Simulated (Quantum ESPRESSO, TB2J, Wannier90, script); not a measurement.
# KTiS2: a test of exchange couplings that could not be completed, part 2 of 2

Aim: exchange couplings of KTiS2 from a Wannier model, and a test of them on the energies of other orders.

Quantum ESPRESSO, Wannier90 and TB2J; PBE, plane waves, collinear spins.

So far. Step 2 (Self-consistent run): The run ends ferromagnetic, in the typed pattern.

### Step 6. Wannier90, spin down

w_dn.win is the same file as w_up.win; the overlaps are those of the other spin channel.

Started as:

```bash
OMP_NUM_THREADS=1 mpirun -n 4 wannier90.x w_dn > wannier90_dn.out
```

Numbers of over 12 decimals in the logs are rounded to 6 here.

What it wrote:

```text
[excerpt: banners, tables of k-points and intermediate centres left out]
                                    SYSTEM
                                    ------
                              Lattice Vectors (Ang)
                    a_1     1.825032   1.053683   7.371779
                    a_2    -1.825032   1.053683   7.371779
                    a_3     0.000000  -2.107366   7.371779
                   Unit Cell Volume:      85.05581  (Ang^3)
                        Reciprocal-Space Vectors (Ang^-1)
                    b_1     1.721390   0.993845   0.284110
[...]
 All done: wannier90 exiting
```

Hardware: 4 MPI ranks of Intel Xeon Platinum 8488C (Sapphire Rapids), shared host.

Read from the output:

```yaml
gauge_invariant_spread: 20.30 Å²
diagonal_spread: 23.78 Å²
off_diagonal_spread: 3.179 Å²
total_spread: 47.26 Å²
```

Interpolated by postw90 (geninterp) along a path through the zone, the model misses the run's bands near the Fermi energy by 23 meV r.m.s. (158 meV at most).

### Step 7. Couplings by TB2J

Started as:

```bash
OMP_NUM_THREADS=1 wann2J.py --posfile POSCAR --efermi 8.5129 --kmesh 7 7 7 --elements Ti --prefix_up w_up --prefix_down w_dn --emin -15.2 --nz 60 --rcut 8 --np 1 --output_path TB2J_results > tb2j.out
```

What it wrote:

```text
TB2J version 0.9.22
Copyright (C) 2018-2026  TB2J group.
This software is distributed with the 2-Clause BSD License, without any warranty. For more details, see the LICENSE file delivered with this software.
Reading atomic structure from file ./POSCAR.
Reading Wannier90 hamiltonian: spin up.
Reading Wannier90 hamiltonian: spin down.
Starting to calculate exchange.
Using CPU for calculation.
starting to prepare eigenvalues and eigenvectors for 343 k-points...
Finished preparing eigenvalues and eigenvectors. Time taken: 0.45 seconds
starting to prepare eigenvalues and eigenvectors for 343 k-points...
Finished preparing eigenvalues and eigenvectors. Time taken: 0.43 seconds
A gap is found at -16.635810, set emin to it.
Green's function Calculation started.
All calculation finished. The results are in TB2J_results directory.
```

Elapsed: 8.3 s, on 1 MPI rank.

The first shells as TB2J gives them (meV; mean, least and largest), not tested:

| pair | distance (Å) | pairs | mean | least | largest |
| --- | --- | --- | --- | --- | --- |
| Ti-Ti | 3.650 | 6 | 8.49 | 8.49 | 8.50 |
| Ti-Ti | 6.322 | 6 | -1.23 | -1.52 | -1.08 |
| Ti-Ti | 7.300 | 6 | -0.417 | -0.438 | -0.376 |

### Step 8. Order ferro +

order.in reads:

```
&control
  calculation = 'scf', prefix = 'w', outdir = './tmp', pseudo_dir = './pseudo'
/
&system
  ibrav = 0, nat = 4, ntyp = 3
  ecutwfc = 71
  occupations = 'smearing', smearing = 'fd', degauss = 0.003675
  nspin = 2
  starting_magnetization(2) = 0.125
/
&electrons
  conv_thr = 1e-07, mixing_beta = 0.25, mixing_mode = 'local-TF', electron_maxstep = 100
/
CELL_PARAMETERS angstrom
 1.82503222 1.05368284 7.37177871
 -1.82503222 1.05368284 7.37177871
 0.00000000 -2.10736569 7.37177871
ATOMIC_SPECIES
 K 1.0 K.upf
 Ti 1.0 Ti.upf
 S 1.0 S.upf
ATOMIC_POSITIONS crystal
 K 0.81833100 0.81833100 0.81833100
 Ti 0.98680100 0.98680100 0.98680100
 S 0.38218800 0.38218800 0.38218800
 S 0.59067900 0.59067900 0.59067900
K_POINTS automatic
 10 10 10 0 0 0
```

Started as:

```bash
OMP_NUM_THREADS=1 mpirun -n 4 pw.x -nk 4 -in order.in > order.out
```

What it wrote:

```text
[excerpt: banner, timings and solver notes left out]
[banner, memory and clock lines left out]
     bravais-lattice index     =            0
     lattice parameter (alat)  =      14.4887  a.u.
     unit-cell volume          =     573.9851 (a.u.)^3
     number of atoms/cell      =            4
     number of atomic types    =            3
     number of electrons       =        33.00
[...]
xc contribution           =     -43.10959743 Ry
     ewald contribution        =    -146.22700289 Ry
     total magnetization       =     0.99 Bohr mag/cell
     absolute magnetization    =     1.11 Bohr mag/cell
     convergence has been achieved in  12 iterations
     XML data file, charge density, pseudopotentials, collected wavefunctions
                                        0.00s GPU  (    3149 calls)
                                        0.00s GPU  (    3149 calls)
[key lines of the parts left out:]
!    total energy              =    -223.36419091 Ry
the Fermi energy is     8.4863 ev
```

Elapsed: 5.8 min, on 4 MPI ranks.

The run ends ferromagnetic, with a largest moment of 0.74 μB and 0.000 eV an atom from the first run.

### Step 9. Order antiferro q=(0,0,1/2) +−

order.in reads:

```
&control
  calculation = 'scf', prefix = 'w', outdir = './tmp', pseudo_dir = './pseudo'
/
&system
  ibrav = 0, nat = 8, ntyp = 4
  ecutwfc = 71
  occupations = 'smearing', smearing = 'fd', degauss = 0.003675
  nspin = 2
  starting_magnetization(2) = 0.125
  starting_magnetization(3) = -0.125
/
&electrons
  conv_thr = 1e-07, mixing_beta = 0.25, mixing_mode = 'local-TF', electron_maxstep = 100
/
CELL_PARAMETERS angstrom
 1.82503222 1.05368284 7.37177871
 -1.82503222 1.05368284 7.37177871
 0.00000000 -4.21473138 14.74355742
ATOMIC_SPECIES
 K 1.0 K.upf
 Ti1 1.0 Ti.upf
 Ti2 1.0 Ti.upf
 S 1.0 S.upf
ATOMIC_POSITIONS crystal
 K 0.81833100 0.81833100 0.40916550
 K 0.81833100 0.81833100 0.90916550
 Ti1 0.98680100 0.98680100 0.49340050
 Ti2 0.98680100 0.98680100 0.99340050
 S 0.38218800 0.38218800 0.19109400
 S 0.38218800 0.38218800 0.69109400
 S 0.59067900 0.59067900 0.29533950
 S 0.59067900 0.59067900 0.79533950
K_POINTS automatic
 10 10 5 0 0 0
```

What it wrote:

```text
[excerpt: banner, timings and solver notes left out]
[banner, memory and clock lines left out]
     bravais-lattice index     =            0
     lattice parameter (alat)  =      14.4887  a.u.
     unit-cell volume          =    1147.9701 (a.u.)^3
     number of atoms/cell      =            8
     number of atomic types    =            4
     number of electrons       =        66.00
     number of Kohn-Sham states=           40
     kinetic-energy cutoff     =      71.0000  Ry
[...]
total energy              =    -446.74762362 Ry
     estimated scf accuracy    <       0.25002387 Ry
     total magnetization       =    -0.07 Bohr mag/cell
     absolute magnetization    =     2.43 Bohr mag/cell
     iteration # 12     ecut=    71.00 Ry     beta= 0.25
     total energy              =    -446.68688412 Ry
     estimated scf accuracy    <       0.23725653 Ry
     total magnetization       =    -0.07 Bohr mag/cell
     absolute magnetization    =     2.40 Bohr mag/cell
     iteration # 13     ecut=    71.00 Ry     beta= 0.25
     iteration # 13     ecut=    71.00 Ry     beta= 0.25
```

The job ended after 31 min (4 MPI ranks).

The run was cut off at its time limit.

### Step 10. Summary of results

- test of the couplings: not completed

In words: The Wannier model misses the run's bands near the Fermi energy by more than the limits of 50 meV r.m.s. or 400 meV, so its couplings aren't tested.

[Logs and program files are shortened in this print: banners, set-up blocks, solver, clock and traceback lines can be left out without a mark of their own.]

[Logs are printed without paths, hosts, clocks, repeated set-up lines and the standing remarks that a program may print on its own settings, such as how far it seeks lower states.]

[Hosts, paths, dates, database ids (printed as entryN), source tags and the programs' standing remarks are cut or masked in the printed files.]

[Where a cell is said to come from a database of computed structures, the database is the Materials Project.]

[Lattice constants of own cells that a recipe calls measured were typed without a cited source.]

[This study's Quantum ESPRESSO runs used version 7.5.]
